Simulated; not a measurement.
## Si2N2O (Sinoite): converging the G0W0 gap

How do accuracy and time trade against each other in G0W0 on Si2N2O (Sinoite)?

Method: G0W0 on LDA, plane waves, PAW; PAW set soft_1.

## 1. Starting point

Symmetry: Cmc2_1, No. 36, orthorhombic system. Conventional cell: a = 8.869 Å, b = 5.493 Å, c = 4.849 Å, α = 90.00°, β = 90.00°, γ = 90.00°. Si has 1 O at 1.62 Å and 3 N at 1.72 Å nearest. Nearest to N lie 3 Si at 1.72 Å. Nearest to O lie 2 Si at 1.62 Å. Farther neighbours and most contacts between anions are not listed.

As a file:

```cif
data_structure
_symmetry_space_group_name_H-M 'Cmc2_1'
_symmetry_Int_Tables_number 36
_cell_length_a 8.8690
_cell_length_b 5.4930
_cell_length_c 4.8490
_cell_angle_alpha 90.000
_cell_angle_beta 90.000
_cell_angle_gamma 90.000
_cell_volume 236.23
loop_
_atom_site_label
_atom_site_type_symbol
_atom_site_symmetry_multiplicity
_atom_site_Wyckoff_symbol
_atom_site_fract_x
_atom_site_fract_y
_atom_site_fract_z
_atom_site_occupancy
Si1 Si 8 b 0.17712 0.84974 0.72439 1
N1 N 8 b 0.21948 0.87648 0.38023 1
O1 O 4 a 0.50000 0.29221 0.77477 1
```

Geometry: measured cell, ions relaxed with LDA. The runs that relaxed it are not among those shown.

## 2. 106 empty bands, screening to 54 eV

Now the one-shot GW correction: screening in the RPA, then the self-energy of the levels asked for. This step takes PAW set soft_1 files.

The input, input.yaml:

```yaml
crystal:
  lattice:
    - [4.4345, -2.7465, 0.0]
    - [4.4345, 2.7465, 0.0]
    - [0.0, 0.0, 4.849]
  atoms:
    - { symbol: Si, position: [0.0268637667, 0.3273850703, 0.2756089553] }
    - { symbol: Si, position: [0.9731362333, 0.6726149297, 0.7756089553] }
    - { symbol: Si, position: [0.6726149297, 0.9731362333, 0.2756089553] }
    - { symbol: Si, position: [0.3273850703, 0.0268637667, 0.7756089553] }
    - { symbol: "N", position: [0.0959594669, 0.3430010005, 0.6197741386] }
    - { symbol: "N", position: [0.9040405331, 0.6569989995, 0.1197741386] }
    - { symbol: "N", position: [0.6569989995, 0.9040405331, 0.6197741386] }
    - { symbol: "N", position: [0.3430010005, 0.0959594669, 0.1197741386] }
    - { symbol: O, position: [0.7922063002, 0.2077936998, 0.2252338121] }
    - { symbol: O, position: [0.2077936998, 0.7922063002, 0.7252338121] }
kpoints:
  mp_grid: { grid: [4, 4, 4] }
hamiltonian:
  xc: lda
  pseudopotentials: { kind: paw, paw: { folder: soft_1 }, xc_functional: pbe }
scf:
  occupations: { method: fixed }
gw:
  n_empty_bands: 106
  ecut_chi: 54
  qp_bands: [v3, c3]
  qp_kpoints: band_edges
  screening: { model: contour_deformation }
```

Command:

```console
dft run input.yaml --threads 3 --pin off --max-ram 92160MiB --backend cuda --events-out ev --progress --plain --runs-dir out --devices 1 --max-vram 13GiB
```

Numbers of over 12 decimals in the logs are rounded to 6 here.

Log:

```text
GPUs: using 1 of 1 available (devices: 1).
Engine: dft, x86_64-unknown-linux-gnu
Pseudopotentials: kind: paw
Pseudopotential: Si, paw, valence charge 4, recommended cutoff 420 eV (normal), soft_1/Si.paw
Pseudopotential: N, paw, valence charge 5, recommended cutoff 420 eV (normal), soft_1/N.paw
Pseudopotential: O, paw, valence charge 6, recommended cutoff 420 eV (normal), soft_1/O.paw
Functional definition: SPW92
  exchange = slater_x
  correlation = pw_c
device memory: the entry about to start is reckoned to put 1.3 GiB on a device that reports 38.3 GiB free (of which the cap on the GPU budget leaves the run 13.0 GiB)
GPU FFT provider: cuFFT
GPU libraries: cuBLAS 13.8.2, cuFFT 12.4.0, cuSOLVER 12.3.4
Crystal: 10 atoms, lattice volume = 118.115 Å³
Basis set: ecut = 420 eV, 2291 PW (Γ)
Bands: 34, of which v1, the nominal top of the filled ones, is band 24 counted from 1 (23 counted from 0)
Symmetry: 4 space group operations
Space group: Cmc21 (ITA 36), of the structure as read, at distance tolerance 4.9e-5 Å
k-points: 21 of 64 (time reversal used)
Non-local potential: Si, projectors of the file, l = 0: 2, l = 1: 2, l = 2: 1
Non-local potential: N, projectors of the file, l = 0: 2, l = 1: 2, l = 2: 1
Non-local potential: O, projectors of the file, l = 0: 2, l = 1: 2, l = 2: 1
PAW form: soft (Blöchl's): semilocal exchange-correlation on the pseudo side does not see the compensation charge
PAW frozen core: Si, regenerated for the run's functional, and the local potential with it (the file was generated under x = pbe(κ = 0.804, μ = 0.219515), c = pbe(β = 0.066725))
PAW frozen core: N, regenerated for the run's functional, and the local potential with it (the file was generated under x = pbe(κ = 0.804, μ = 0.219515), c = pbe(β = 0.066725))
PAW frozen core: O, regenerated for the run's functional, and the local potential with it (the file was generated under x = pbe(κ = 0.804, μ = 0.219515), c = pbe(β = 0.066725))
PAW one-centre angular grid: Si, 110 points (default); XC on 64 Gauss nodes
PAW one-centre angular grid: N, 110 points (default); XC on 64 Gauss nodes
PAW one-centre angular grid: O, 110 points (default); XC on 64 Gauss nodes
Initial density: superposition of atomic densities (chi_scale 0.1, normalization cell, long waves kept (reshape's long-wave potential 0.08 eV rms))
Initial wavefunctions: pseudopotential atomic-orbital guess
GPU buffer pool allocated for 46656 grid points (all kernels)
GPU transforms: local potential and band sums: pruned to the plane-wave sphere, on 36×36×36
Functional: x = slater, c = lda
SCF iter   1: F=—  HF=-5061.958053 eV  |F-HF|=—  |Δ(HF+E_count)|=         —  Δρ=1.44e-1  dr2=2.65e1  ethr=3.10e-3  ⟨swp⟩=5.0  Hψ=3214  notcnv=0  defer=140
preconditioner: auto → Resta (q_TF=auto, 2.348 Å⁻¹)  ε∞=3.2  [insulator: Δε(μ)=6.219 eV  Ē_g=16.009 eV  n_scr=22 (ndim 8)  ℏωp=23.7 eV  f_vac=0.035  ε∞_Penn≈3.2]
SCF iter   2: F=—  HF=-5053.776042 eV  |F-HF|=—  |Δ(HF+E_count)|=    8.18e0  Δρ=4.55e-2  dr2=1.49e0  ethr=3.10e-3  ⟨swp⟩=3.5  Hψ=1972  notcnv=0  defer=137
SCF iter   3: F=—  HF=-5053.404840 eV  |F-HF|=—  |Δ(HF+E_count)|=   3.71e-1  Δρ=2.24e-2  dr2=4.06e-1  ethr=3.10e-3  ⟨swp⟩=1.5  Hψ=899  notcnv=0  defer=148
SCF iter   4: F=—  HF=-5053.284329 eV  |F-HF|=—  |Δ(HF+E_count)|=   1.21e-1  Δρ=5.68e-3  dr2=2.95e-2  ethr=8.46e-4  ⟨swp⟩=3.8  Hψ=1201  notcnv=0  defer=168
SCF iter   5: F=—  HF=-5053.277804 eV  |F-HF|=—  |Δ(HF+E_count)|=   6.53e-3  Δρ=1.61e-3  dr2=3.51e-3  ethr=6.15e-5  ⟨swp⟩=2.0  Hψ=1422  notcnv=0  defer=168
SCF iter   6: F=—  HF=-5053.278166 eV  |F-HF|=—  |Δ(HF+E_count)|=   3.62e-4  Δρ=3.25e-4  dr2=1.72e-4  ethr=7.30e-6  ⟨swp⟩=2.8  Hψ=1025  notcnv=0  defer=168
SCF iter   7: F=—  HF=-5053.278200 eV  |F-HF|=—  |Δ(HF+E_count)|=   3.41e-5  Δρ=6.09e-5  dr2=6.21e-6  ethr=3.59e-7  ⟨swp⟩=2.8  Hψ=1325  notcnv=0  defer=166
SCF iter   8: F=—  HF=-5053.278206 eV  |F-HF|=—  |Δ(HF+E_count)|=   5.59e-6  Δρ=1.06e-5  dr2=1.46e-7  ethr=1.29e-8  ⟨swp⟩=2.6  Hψ=1244  notcnv=0  defer=146
SCF iter   9: F=-5053.278206 eV  HF=-5053.278206 eV  |F-HF|=1.49e-10  |Δ(HF+E_count)|=   9.23e-8  Δρ=1.58e-6  dr2=3.60e-9  ethr=2.08e-10  ⟨swp⟩=12.0  Hψ=3265  notcnv=0
SCF 1 converged in 9 iterations: F = -5053.278206 eV  dr2 = 3.60e-9
  greatest PAW one-centre occupation: 0.856 electrons in one spin orbital (limit 2), on the O atom at site 9 (counted from 0), in its partial waves of l = 0
device memory: the entry about to start is reckoned to put 1.3 GiB (of the 1.5 GiB reckoned in all, the device holds 0.1 GiB already) on a device that reports 45.0 GiB free (of which the cap on the GPU budget leaves the run 12.9 GiB)
NSCF: frozen V_eff on 21 k-points, pencils in batches of 32, up to order 136
the band table was solved once the SCF had ended and its energy, with any forces and stress, was formed, with the checks that follow a solve (3202 applications of the Hamiltonian). They found nothing against the state; the energy, forces and stress were not computed again (output.eigenvalues in the input reference)
device memory: the entry about to start is reckoned to put 4.1 GiB on a device that reports 45.5 GiB free (of which the cap on the GPU budget leaves the run 13.0 GiB)
NSCF: frozen V_eff on 21 k-points
G₀W₀ screening: q 1/21
[... further progress lines ...]
device memory: the entry about to start is reckoned to put 0.5 GiB on a device that reports 35.9 GiB free (of which the cap on the GPU budget leaves the run 13.0 GiB)
NSCF: frozen V_eff on 1 k-points
device memory: the entry about to start is reckoned to put 0.5 GiB on a device that reports 35.9 GiB free (of which the cap on the GPU budget leaves the run 13.0 GiB)
NSCF: frozen V_eff on 1 k-points
SCF converged after 9 iterations
Free energy (F): -5053.278206 eV
Harris-Foulkes:  -5053.278206 eV  (|F-HF|=1.49e-10)
Internal energy: -5053.278206 eV  (E = F + TS)
E sigma→0 (E₀):  -5053.278206 eV
Fermi energy:    5.211648 eV
--- Per-component energies (eV) ---
  E_band       = -93.448515
  E_kinetic    = 1053.539771
  E_local      = -2208.847558  (includes V_loc(G=0)·N_el)
  E_nonlocal   = 344.092517
  E_hartree    = 794.564371
  E_xc         = -607.330182
  E_vxc        = -682.684442  (∫ρ·V_xc dr)
  E_paw        = -2724.662839  (= ΣΔE_a)
  E_vpaw       = -188.681822  (= ΣTr[D̂ρ^β])
  E_aug_tail   = 0.005322  (compensation charges beyond the density's cutoff)
  E_ewald      = -1705.490949
  E_core_change = 0.851342  (= ΣΔE_core)
  E_smearing   = -0.000000  (= −TS)
  E_closure    = 0.000000  (closes the sum)
  Σ components = -5053.278206   (vs F -5053.278206, Δ=0.00e0)
--- Band table (eV; the first three rows and the last of 21) ---
  k-point 0: bands = [... 20 lower, 3.4698, 4.1062, 4.3744, 5.2116, 10.1537, 11.5751, 11.6242, 12.3951, ... 6 higher]
  k-point 1: bands = [... 20 lower, 3.3815, 3.9820, 4.5920, 5.1563, 10.8350, 11.5646, 12.0077, 12.1024, ... 6 higher]
  k-point 2: bands = [... 20 lower, 3.7082, 3.7082, 4.9850, 4.9850, 10.9609, 10.9609, 11.5673, 11.5673, ... 6 higher]
  k-point 20: bands = [... 20 lower, 3.5841, 3.5841, 4.5599, 4.5599, 11.2031, 11.2031, 12.1146, 12.1146, ... 6 higher]
--- G₀W₀: contour deformation, 5 samples at zero and on the imaginary axis and 2 off it, 64 q-points, 106 empty bands' worth ---
  eigenvalues of the whole cell's RPA ε∞ on this k-mesh (on a slab, of 1 + 4πα/V) = 3.0825, 3.3378, 3.4776; static W/v taken at q = 0 is 0.303287
  gw.qp_kpoints: band_edges: 17 of 21 stored k-points solved, in 1 pass; an edge of the gap read off the rows below is read off those points alone
    valence top: of the k-points left out ik 7 came nearest to being solved in a further pass, in band 24 (counted from 1, as in the quasiparticle table): it holds the edge there only if its correction is more favourable than any solved in that band by at least 0.485 eV; those differ by 0.228 eV
    conduction bottom: of the k-points left out ik 13 came nearest to being solved in a further pass, in band 25 (counted from 1, as in the quasiparticle table): it holds the edge there only if its correction is more favourable than any solved in that band by at least 1.350 eV; those differ by 0.669 eV
    ik  band        ε_KS         Σx   Σc(E_QP)       V_xc       Z   E_QP_lin       E_QP  E_QP is
     0    22      4.1062   -21.1553     3.7634   -16.7947  0.7999     3.5058     3.5090  root
     0    23      4.3744   -21.5704     3.6923   -17.2841  0.8024     3.7775     3.7805  root
     0    24      5.2116   -22.2543     3.7305   -18.0655  0.8048     4.7517     4.7534  root
     0    25     10.1537    -7.4810    -3.6665   -12.3480  0.8492    11.3636    11.3542  root
     0    26     11.5751    -6.1067    -3.9596   -11.7095  0.8426    13.2381    13.2183  root
     0    27     11.6242    -9.2670    -4.0241   -15.1992  0.8337    13.5595    13.5322  root
     1    22      3.9820   -21.2499     3.7741   -16.8742  0.8002     3.3771     3.3803  root
     1    23      4.5920   -21.9408     3.7281   -17.6515  0.8027     4.0281     4.0308  root
     1    24      5.1563   -22.5521     3.8003   -18.2735  0.8037     4.6762     4.6780  root
     1    25     10.8350    -7.5964    -3.6679   -12.5725  0.8464    12.1549    12.1432  root
     1    26     11.5646    -8.6249    -3.9909   -14.4395  0.8360    13.4130    13.3882  root
     1    27     12.0077    -8.2408    -4.1911   -14.3401  0.8329    13.9450    13.9159  root
     2    22      3.7082   -21.4557     3.8228   -17.0157  0.8001     3.0876     3.0910  root
     2    23      4.9850   -22.5678     3.8060   -18.2636  0.8031     4.4848     4.4868  root
     2    24      4.9850   -22.5678     3.8060   -18.2636  0.8031     4.4848     4.4868  root
     2    25     10.9609    -8.0023    -4.0893   -13.8624  0.8393    12.7541    12.7317  root
     2    26     10.9609    -8.0023    -4.0893   -13.8624  0.8393    12.7541    12.7317  root
     2    27     11.5673    -8.7056    -4.0615   -14.5598  0.8364    13.3842    13.3600  root
     3    22      4.1177   -21.4187     3.7862   -17.0221  0.7998     3.5041     3.5074  root
     3    23      4.3243   -22.0873     3.8638   -17.6153  0.8012     3.7128     3.7160  root
     3    24      5.0270   -22.1811     3.7421   -17.9576  0.8042     4.5438     4.5457  root
     3    25     10.8894    -7.5036    -3.6530   -12.4711  0.8459    12.2158    12.2039  root
     3    26     11.5109    -6.8842    -4.0249   -12.6223  0.8407    13.2457    13.2241  root
     3    27     12.0369    -7.8557    -4.0088   -13.7020  0.8349    13.9009    13.8744  root
[...]
19    26     11.8018    -6.7867    -3.9112   -12.3292  0.8404    13.4529    13.4330  root
    19    27     11.9709    -7.0036    -4.1351   -12.8575  0.8381    13.7126    13.6897  root
    20    22      3.5841   -23.1595     4.1964   -18.1923  0.7954     2.8075     2.8132  root
    20    23      4.5599   -21.3700     3.6696   -17.1972  0.8024     4.0546     4.0567  root
    20    24      4.5599   -21.3700     3.6696   -17.1972  0.8024     4.0546     4.0567  root
    20    25     11.2031    -8.2157    -4.0050   -14.0125  0.8383    13.0180    12.9949  root
    20    26     11.2031    -8.2157    -4.0050   -14.0125  0.8383    13.0180    12.9949  root
    20    27     12.1146    -7.5030    -4.1746   -13.5129  0.8362    13.9765    13.9499  root
```

Elapsed: 17 s, on 1 × NVIDIA H100 80GB HBM3 (shared by 6 runs) with 3 threads of AMD EPYC 7R13 (Zen 3), shared host; peak memory 1.2 GiB.

The column dr2 measures how far the density is from self-consistency, as an energy; F and HF (Harris–Foulkes) agree once it is small.

Numbers from this step:

* bands summed: 130
* RPA ε∞ on this mesh (eigenvalues): 3.083, 3.338, 3.478
* plane waves in the screening matrix: 111
* q-points in the mesh: 64
* G0W0 gap on the mesh: 6.601 eV
* k of the valence top: 0, 0, 0
* k of the conduction bottom: 0, 0, 0
* starting gap on the mesh: 4.942 eV
* Z at the valence top: 0.8048
* Z at the conduction bottom: 0.8492
* least direct G0W0 gap on the computed points: 6.601 eV

The gap on the mesh goes from 4.94 eV to 6.60 eV, a correction of +1.66 eV. Between the two edge states, bare exchange in place of the xc potential would open the gap by 9.06 eV, and correlation takes back 7.40 eV.

## 3. 301 empty bands, screening to 108 eV

Another rung: the empty bands reach about as high as the screening cutoff, so the two stay in balance.

Edit input.yaml of step 2 so:

```diff
@@ -24,4 +24,4 @@
 gw:
-  n_empty_bands: 106
-  ecut_chi: 54
+  n_empty_bands: 301
+  ecut_chi: 108
   qp_bands: [v3, c3]
```

Log:

```text
GPUs: using 1 of 1 available (devices: 1).
[...]
GPU FFT provider: cuFFT
GPU libraries: cuBLAS 13.8.2, cuFFT 12.4.0, cuSOLVER 12.3.4
Crystal: 10 atoms, lattice volume = 118.115 Å³
Basis set: ecut = 420 eV, 2291 PW (Γ)
Bands: 34, of which v1, the nominal top of the filled ones, is band 24 counted from 1 (23 counted from 0)
Symmetry: 4 space group operations
[...]
k-points: 21 of 64 (time reversal used)
[...]
GPU buffer pool allocated for 46656 grid points (all kernels)
[...]
SCF iter   1: F=—  HF=-5061.958053 eV  |F-HF|=—  |Δ(HF+E_count)|=         —  Δρ=1.44e-1  dr2=2.65e1  ethr=3.10e-3  ⟨swp⟩=5.0  Hψ=3214  notcnv=0  defer=140
[...]
SCF iter   9: F=-5053.278206 eV  HF=-5053.278206 eV  |F-HF|=1.49e-10  |Δ(HF+E_count)|=   9.23e-8  Δρ=1.58e-6  dr2=3.60e-9  ethr=2.08e-10  ⟨swp⟩=12.0  Hψ=3265  notcnv=0
SCF 1 converged in 9 iterations: F = -5053.278206 eV  dr2 = 3.60e-9
[...]
NSCF: frozen V_eff on 21 k-points, pencils in batches of 32, up to order 136
[...]
NSCF: frozen V_eff on 21 k-points
G₀W₀ screening: q 1/21
[... further progress lines ...]
[...]
SCF converged after 9 iterations
Free energy (F): -5053.278206 eV
[...]
Internal energy: -5053.278206 eV  (E = F + TS)
E sigma→0 (E₀):  -5053.278206 eV
Fermi energy:    5.211648 eV
[...]
--- Band table (eV; the first three rows and the last of 21) ---
  k-point 0: bands = [... 20 lower, 3.4698, 4.1062, 4.3744, 5.2116, 10.1537, 11.5751, 11.6242, 12.3951, ... 6 higher]
  k-point 1: bands = [... 20 lower, 3.3815, 3.9820, 4.5920, 5.1563, 10.8350, 11.5646, 12.0077, 12.1024, ... 6 higher]
  k-point 2: bands = [... 20 lower, 3.7082, 3.7082, 4.9850, 4.9850, 10.9609, 10.9609, 11.5673, 11.5673, ... 6 higher]
  k-point 20: bands = [... 20 lower, 3.5841, 3.5841, 4.5599, 4.5599, 11.2031, 11.2031, 12.1146, 12.1146, ... 6 higher]
[...]
bands read: the sum over 325 bands ends inside a degenerate multiplet in 7 slots, whose members it reads at an even weight; the widest, k=2: bands 325 to 326 (counted from 1) at 1/2 each
[...]
0    22      4.1062   -21.1553     3.3721   -16.7947  0.7925     3.1087     3.1177  root
     0    23      4.3744   -21.5704     3.3277   -17.2841  0.7950     3.4077     3.4159  root
     0    24      5.2116   -22.2543     3.3233   -18.0655  0.7963     4.3401     4.3462  root
     0    25     10.1537    -7.4810    -3.7824   -12.3480  0.8442    11.2457    11.2384  root
     0    26     11.5751    -6.1067    -4.2588   -11.7095  0.8393    12.9321    12.9192  root
     0    27     11.6242    -9.2670    -4.3602   -15.1992  0.8279    13.2139    13.1961  root
     1    22      3.9820   -21.2499     3.3883   -16.8742  0.7930     2.9856     2.9946  root
     1    23      4.5920   -21.9408     3.3563   -17.6515  0.7949     3.6514     3.6589  root
[...]
20    24      4.5599   -21.3700     3.2533   -17.1972  0.7948     3.6331     3.6404  root
    20    25     11.2031    -8.2157    -4.3209   -14.0125  0.8335    12.6941    12.6790  root
    20    26     11.2031    -8.2157    -4.3209   -14.0125  0.8335    12.6941    12.6790  root
    20    27     12.1146    -7.5030    -4.5043   -13.5129  0.8318    13.6376    13.6203  root
```

The job ended after 50 s (1 × NVIDIA H100 80GB HBM3 (shared by 6 runs) with 3 threads; peak memory 1.6 GiB).

Numbers from this step:

- bands summed: 325
- RPA ε∞ on this mesh (eigenvalues): 3.051, 3.297, 3.439
- plane waves in the screening matrix: 291
- q-points in the mesh: 64
- G0W0 gap on the mesh: 6.892 eV
- k of the valence top: 0, 0, 0
- k of the conduction bottom: 0, 0, 0
- starting gap on the mesh: 4.942 eV
- Z at the valence top: 0.7963
- Z at the conduction bottom: 0.8442
- least direct G0W0 gap on the computed points: 6.892 eV

Against the run with 4×4×4 mesh, 106 empty bands, screening to 54 eV, PAW set soft_1 files, the gap moves by +0.29 eV.

## 4. 647 empty bands, screening to 180 eV

Edit input.yaml of step 3 so:

```diff
@@ -24,4 +24,4 @@
 gw:
-  n_empty_bands: 301
-  ecut_chi: 108
+  n_empty_bands: 647
+  ecut_chi: 180.0
   qp_bands: [v3, c3]
```

Log:

```text
GPUs: using 1 of 1 available (devices: 1).
[...]
GPU FFT provider: cuFFT
GPU libraries: cuBLAS 13.8.2, cuFFT 12.4.0, cuSOLVER 12.3.4
Crystal: 10 atoms, lattice volume = 118.115 Å³
Basis set: ecut = 420 eV, 2291 PW (Γ)
Bands: 34, of which v1, the nominal top of the filled ones, is band 24 counted from 1 (23 counted from 0)
Symmetry: 4 space group operations
[...]
k-points: 21 of 64 (time reversal used)
[...]
1    23      4.5920   -21.9408     3.1033   -17.6515  0.7915     3.3934     3.4060  root
[...]
20    24      4.5599   -21.3700     2.9894   -17.1972  0.7914     3.3640     3.3765  root
    20    25     11.2031    -8.2157    -4.4651   -14.0125  0.8325    12.5468    12.5347  root
    20    26     11.2031    -8.2157    -4.4651   -14.0125  0.8325    12.5468    12.5347  root
    20    27     12.1146    -7.5030    -4.6475   -13.5129  0.8309    13.4910    13.4770  root
[key lines of the parts left out:]
SCF converged after 9 iterations
Free energy (F): -5053.278206 eV
Fermi energy:    5.211648 eV
```

Elapsed: 1.9 min, on 1 × NVIDIA H100 80GB HBM3 (shared by 6 runs) with 3 threads; peak memory 3.1 GiB.

This step gave:

```
bands summed                                 : 671
RPA ε∞ on this mesh (eigenvalues)            : 3.034, 3.277, 3.412
plane waves in the screening matrix          : 645
G0W0 gap on the mesh                         : 7.050 eV
k of the valence top                         : 0, 0, 0
k of the conduction bottom                   : 0, 0, 0
starting gap on the mesh                     : 4.942 eV
least direct G0W0 gap on the computed points : 7.050 eV
```

Against the run with 4×4×4 mesh, 301 empty bands, screening to 108 eV, PAW set soft_1 files, the gap moves by +0.16 eV.

(Part 1 of 2 ends here.)

[Paths, hosts, dates, memory and timing lines, banners, echoed tables and standing remarks are left out of the program output.]

[Logs are printed without paths, hosts, clocks, repeated set-up lines and the standing remarks that a program may print on its own settings, such as how far it seeks lower states.]

[Runs of the session that timed out or met a known fault of the program may be left out.]

[Cells called generated may have been cut or substituted from an entry of the Crystallography Open Database or the Materials Project.]

[Hosts, paths, dates, database ids (printed as entryN), source tags and the programs' standing remarks are cut or masked in the printed files.]
